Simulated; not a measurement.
# Charge state −1 of H_O in Ga2O3 (R-3c), part 2 of 2

One charge state (−1) of a hydrogen on a lattice site in Ga2O3 (R-3c), run in a cell of 80 host atoms with 1 O taken out and 1 H put in.

Plane-wave PAW DFT, PBEsol; relaxation and single points of a defect supercell at fixed charge in a uniform background.

So far: Starting point; Geometry, PBEsol.

**3. Single point**

Level of this step: plane-wave PAW DFT, PBEsol; single point of a charged defect supercell on the structure relaxed with PBEsol; PAW set soft_1.

The relaxed structure is kept and the sampling changed to a 2×2×2 shifted mesh. This run also reports how far each state near the gap is spread.

The sampling is now a 2×2×2 shifted mesh.

Contents of qm1.point/input.yaml:

```yaml
crystal:
  checkpoint: "../qm1.relax.run"
  host: checkpoint
total_charge: -1
basis:
  ecutwfc: 420
  xc_grid: 2
hamiltonian:
  xc: pbesol
  pseudopotentials: { kind: paw, paw: { folder: soft_1 }, xc_functional: pbe }
kpoints:
  mp_grid: { grid: [2, 2, 2], shift: [0.5, 0.5, 0.5] }
scf:
  occupations: { method: fermi_dirac, width: 0.01 }
  max_iter: 100
output:
  forces: true
  eigenvalues: true
  charged_corrections:
    epsilon: [4.48, 4.48, 4.34]
    static_epsilon: [13.08, 13.08, 18.82]
    defect_position: [0.625, 0.276392, 0.473608]
  eigenstates: { localisation: true }
  populations: true
  band_densities: [{ bands: [v1, v1] }, { bands: [c1, c1] }]
  write_density: true
  write_potential: true
  volumetric_format: npy
checkpoint:
  read: "../qm1.relax.run"
  write: "../qm1.point.run"
  compress: false
  write_wavefunctions: false
  write_every: 100000
```

Started as:

```
$ dft run input.yaml --threads 4 --pin off --max-ram 15073MiB --backend cpu --events-out ev --progress --plain --runs-dir out
```

Numbers of over 12 decimals in the logs are rounded to 6 here.

Output:

```text
[...]
crystal.checkpoint: the structure is that of <dir>, a `relax` run, at its step 6: its result, under pbesol at a charge of -1 e; 80 atoms read, 0 with a starting moment; crystal.structure_sha256 for this input is
[...]
Crystal: 80 atoms, lattice volume = 776.784 Å³
Basis set: ecut = 420 eV, 15215 PW (Γ), exchange–correlation on 144×144×144 points (8 copies of the dense FFT grid, shifted against one another)
Bands: 430, of which v1, the nominal top of the filled ones, is band 350 counted from 1 (349 counted from 0)
Symmetry: 1 space group operations
[...]
k-points: 4 of 8 (time reversal used)
[...]
Stability of the state it starts from, as read at its close in the unpolarized treatment: not read negative (Ritz values of 1 − χ₀K, real part plus size of imaginary part, from 0.97 to 1.4, by its mixing steps under no symmetry)
[...]
iter 1 solved again at ethr=2.75e-5 eV; its pass at ethr=3.10e-3 eV (dr2=1.92e-1 eV) is discarded
[...]
SCF iter   9: F=-146173.565173 eV  HF=-146173.565173 eV  |F-HF|=2.15e-9  |Δ(HF+E_count)|=   5.47e-9  Δρ=1.33e-6  dr2=1.05e-8  ethr=1.43e-11  ⟨swp⟩=7.0  Hψ=9190  notcnv=0
SCF 1 converged in 9 iterations: F = -146173.565173 eV  dr2 = 1.05e-8
[...]
SCF converged after 9 iterations
Free energy (F): -146173.565173 eV
[...]
Internal energy: -146173.565173 eV  (E = F + TS)
E sigma→0 (E₀):  -146173.565173 eV
Fermi energy:    13.193322 eV
[...]
--- Forces (eV/Å), atoms counted from 1 ---
  atom   1  Ga     0.25486593    -0.08680221     0.26791807
  atom   2  Ga     0.01675005    -0.05604164     0.12136818
  [... 12 atoms left out ...]
  atom  15  O     -0.05648428    -0.13128393    -0.27469868
  [... 3 atoms left out ...]
  atom  19  O     -0.01716778    -0.10798781     0.02750253
  [... 22 atoms left out ...]
  atom  42  Ga    -0.04951420    -0.25873463    -0.26066360
  [... 5 atoms left out ...]
  atom  48  H      0.01412601    -0.01833921    -0.00420618
  [... 4 atoms left out ...]
  atom  53  Ga    -0.14233666     0.12036218     0.22866689
  atom  54  Ga    -0.03010134     0.18851198    -0.22952162
  atom  55  O      0.13974516    -0.01479052     0.27764861
  [... 1 atom left out ...]
  atom  57  O     -0.11030890    -0.05477263     0.16524073
  [... 22 atoms left out ...]
  atom  80  O      0.09703422    -0.03845419    -0.02911856
  max |Σ_I F_I| component: 1.12e-5 eV/Å
[...]
F Makov-Payne    = n/a  (the rows are of the electrons' constant alone; dft place-levels tells what screens the charge)
[...]
--- Band table (eV) ---
[...]
[... further k-points left out ...]
--- Löwdin populations: 80 sites ---
  site symbol       q [e]
     0     Ga     12.1231
     1     Ga     12.0076
  [... 12 atoms left out ...]
    14      O      6.6468
  [... 3 atoms left out ...]
    18      O      6.6451
  [... 22 atoms left out ...]
    41     Ga     12.1234
  [... 5 atoms left out ...]
    47      H      1.1384
  [... 4 atoms left out ...]
    52     Ga     12.0265
    53     Ga     12.0265
    54      O      6.6468
  [... 1 atom left out ...]
    56      O      6.6537
  [... 22 atoms left out ...]
    79      O      6.6452
  spilling = 0.002479 (of n_electrons = 700.000000)
--- Band densities, each state counted as filled ---
  window                                       electrons  max residual (eV)  cut levels
  bands: [v1, v1]                               2.000000             3.2e-9           0
  bands: [c1, c1]                               2.000000             2.4e-4           0
```

Run time: 3.1 min. Hardware: 4 threads of Arm Neoverse V1, shared host; peak memory 5.8 GiB; 12 min of CPU time.

Under PBEsol at a 2×2×2 shifted mesh the largest force component on this structure is 0.28 eV/Å, so it isn't at rest in these settings.

States next to the filling edge at the first k-point, on the run's own zero (eigenstates.tsv). The participation number counts the atoms that a state is spread over, of 80; bands count from 0.

```
spin  band  energy (eV)  occupation  participation  largest share on  share
both   344        8.664        2.00           40.6               O37   0.05
both   345        8.681        2.00           37.3               O17   0.06
both   346        8.689        2.00           43.0               O79   0.04
both   347        8.705        2.00           27.6               O50   0.09
both   348        8.802        2.00           25.4               H48   0.14
both   349       12.112        2.00           78.3               H48   0.02
both   350       13.561        0.00           23.7               H48   0.10
both   351       13.955        0.00           42.4               H48   0.07
both   352       14.294        0.00           22.9               H48   0.10
both   353       14.784        0.00           39.3              Ga54   0.07
both   354       14.952        0.00           64.5               Ga2   0.03
```

Under PBEsol at the first k-point of a 2×2×2 shifted mesh, the highest filled state is spread over 78 of 80 atoms, and the lowest empty one, 1.45 eV above it, is spread over 24 of 80 atoms.

Löwdin populations of the atoms near the centre, and their excess over far atoms of the same element, which can also hold differences between inequivalent host sites (the log counts sites from 0):

```
atom  distance from the centre (Å)  electrons  excess
 H48                          0.30      1.138       -
 Ga1                          1.97     12.123   0.116
Ga42                          1.97     12.123   0.117
Ga53                          2.22     12.027   0.020
Ga54                          2.22     12.026   0.020
 O19                          2.55      6.645  -0.007
 O80                          2.56      6.645  -0.007
 O15                          2.67      6.647  -0.005
```

Smooth density of the highest filled band in the ac plane at fractional y = 0.276, through the centre, with atoms of Ga and O and H within 0.45 Å of it.

Ten even steps from '_' (-0.06 × 1e-2 Å⁻³) to '@' (3.31 × 1e-2 Å⁻³), each cell a mean:
```
____..##@@--________......________::####::________..::..____
______::++--____....________________..==--____....__________
________________........______________________........______
________________....__....____________________..____....____
________________............__________________............__
__________________..........____________________..........__
____________________________________________________________
______........______________________________________________
______........__________________............________________
________..::..____________..................________________
____....__....____..==..__..::::............______..________
____--##--________..****..__::--::::..........____::::____..
..__..##@@::____..__..--..__..::--::----------::__..--..____
______::==::____....__________..::..::--==++**++--..________
________________........______________..::==**##++--..______
______________......__....________________::++**==..::::____
________________..........__________________::--==--::::..__
__________________........____________________..::::::....__
__________________________________________________..________
__________..________________________________________________
______........________________________....__________________
________......__________________________..__________________
__________________....____________________________..________
____::==--________..--::__________====..________..--::______
```
Columns run along a (10.7 Å), rows up along c (10.7 Å). Atoms in or near the plane, at fractional coordinates: Ga at (0.32, 0.32), O at (0.38, 0.02), O at (0.13, 0.48), Ga at (0.32, 0.82), O at (0.38, 0.53), O at (0.13, 0.97), Ga at (0.82, 0.32), O at (0.88, 0.03), H at (0.63, 0.44), Ga at (0.82, 0.82), O at (0.87, 0.53), O at (0.62, 0.97).

Smooth density of the lowest empty band in the ac plane at fractional y = 0.276, through the centre, with atoms of Ga and O and H within 0.45 Å of it.

Ten even steps from '_' (0.000 Å⁻³) to '@' (0.071 Å⁻³), each cell a mean:
```
______..::..________________________----____________________
________....__________________________..____________________
____________________________________________________________
____________________________________________________________
____________________________________________________________
____________________________________________________________
____________________________________________________________
____________________________________________________________
____________________________________......__________________
____________..____________......____..::::..________________
____________________::..__..----..____..::::____....________
____::--::__________--**::..--++==..__..----::__::++..______
____::****--__________::::__::++++--....--****--__::::______
______..::::__________________::==--..__::**@@%%++..________
________________________________..::..__..==@@@@##==::______
__________________________________________..++##++::--..____
____________________________________________..--==--::..____
______________________________________________....::..______
____________________________________________________________
____________________________________________________________
____________________________________________________________
____________________________________________________________
____________________________________________________________
______....________________________..--..__________..________
```
Columns run along a (10.7 Å), rows up along c (10.7 Å). Atoms in or near the plane, at fractional coordinates: Ga at (0.32, 0.32), O at (0.38, 0.02), O at (0.13, 0.48), Ga at (0.32, 0.82), O at (0.38, 0.53), O at (0.13, 0.97), Ga at (0.82, 0.32), O at (0.88, 0.03), H at (0.63, 0.44), Ga at (0.82, 0.82), O at (0.87, 0.53), O at (0.62, 0.97).

Valence density in the ac plane at fractional y = 0.276, through the centre, with atoms of Ga and O and H within 0.45 Å of it. It is the smooth field of the valence electrons, not physical close to the nuclei.

Values in units of 1e0 e/Å³, 13 rows by 16 columns, each cell a mean:
```
0.3 2.6 5.2 1.1 0.3 1.0 1.4 0.4 0.3 2.6 5.1 1.0 0.4 0.9 1.3 0.4
0.1 0.2 0.6 0.6 1.1 3.7 0.6 0.2 0.1 0.2 0.6 0.6 1.3 4.5 0.7 0.2
0.4 0.3 0.1 0.1 0.3 3.5 1.6 0.3 0.4 0.3 0.1 0.1 0.3 3.7 1.6 0.3
0.3 0.7 0.3 0.1 0.0 0.2 0.3 0.2 0.4 0.7 0.4 0.1 0.1 0.1 0.3 0.2
0.1 0.3 0.5 0.2 0.1 0.1 0.1 0.1 0.1 0.3 0.4 0.2 0.1 0.1 0.1 0.1
0.4 0.9 0.5 0.2 0.5 1.2 0.5 0.1 0.1 0.1 0.2 0.2 0.6 1.3 0.4 0.1
0.5 4.0 4.4 0.6 0.3 1.8 2.0 0.4 0.2 0.4 0.5 0.2 0.4 2.2 1.7 0.3
0.1 0.7 2.6 1.1 0.7 0.9 0.6 0.3 0.1 0.2 0.5 0.4 0.6 1.0 0.6 0.2
0.3 0.2 0.1 0.2 1.0 6.3 1.4 0.2 0.2 0.1 0.1 0.1 0.7 4.8 1.4 0.2
0.5 0.6 0.2 0.0 0.1 0.7 0.8 0.3 0.5 0.6 0.2 0.0 0.1 0.5 0.7 0.3
0.2 0.5 0.5 0.1 0.1 0.1 0.1 0.1 0.2 0.5 0.5 0.1 0.1 0.1 0.1 0.1
0.2 0.3 0.4 0.3 0.3 0.3 0.1 0.1 0.2 0.3 0.4 0.3 0.3 0.4 0.1 0.1
0.5 2.6 1.7 0.3 0.5 2.2 1.3 0.2 0.6 2.7 1.7 0.3 0.6 2.3 1.3 0.2
```
Columns run along a (10.7 Å), rows up along c (10.7 Å). Atoms in or near the plane, at fractional coordinates: Ga at (0.32, 0.32), O at (0.38, 0.02), O at (0.13, 0.48), Ga at (0.32, 0.82), O at (0.38, 0.53), O at (0.13, 0.97), Ga at (0.82, 0.32), O at (0.88, 0.03), H at (0.63, 0.44), Ga at (0.82, 0.82), O at (0.87, 0.53), O at (0.62, 0.97).

**4. Summary of results**

```json
{"charge": "−1", "total moment": "none, the run has no spin polarisation", "energy gained in the first finished relaxation of this state as set up": "2.03 eV, from the randomly displaced start", "largest displacement from the ideal sites": "0.31 Å", "neighbours of H48": "Ga 1.83, Ga 1.83, Ga 2.45, Ga 2.45, O 2.67, O 2.67 Å", "move of H48 off its site": "0.31 Å", "highest filled state at the first k-point": "spread over 78 of 80 atoms", "lowest empty state at the first k-point": "1.45 eV above it, spread over 24 of 80 atoms"}
```

**Reading.** At charge −1 the cell relaxes by 2.03 eV from its start (a figure that depends in part on that start) in its first finished relaxation; after the last one (PBEsol) atoms stand up to 0.31 Å from the ideal sites; at the first k-point the highest filled state is spread over 78 of 80 atoms and the lowest empty one lies 1.45 eV above it. The energy fell by 2.025 eV from the randomly displaced start; against the sites as typed, H48 ends farthest off, by 0.31 Å, once the mean shift is taken out. What this leaves open: PBEsol makes the gap too small and tends to spread out bound carriers; force components of up to 0.28 eV/Å remain in a run at the final settings.

[Logs are printed without paths, hosts, clocks, repeated set-up lines and the standing remarks that a program may print on its own settings, such as how far it seeks lower states.]

[Hosts, paths, dates, database ids (printed as entryN), source tags and the programs' standing remarks are cut or masked in the printed files.]

[A defect's name tells the site on which it was built; relaxed atoms can leave that site.]

[For some hosts the program warned that the k-mesh of the response run may be too coarse for force constants and the static dielectric constant; such warnings are not shown here.]
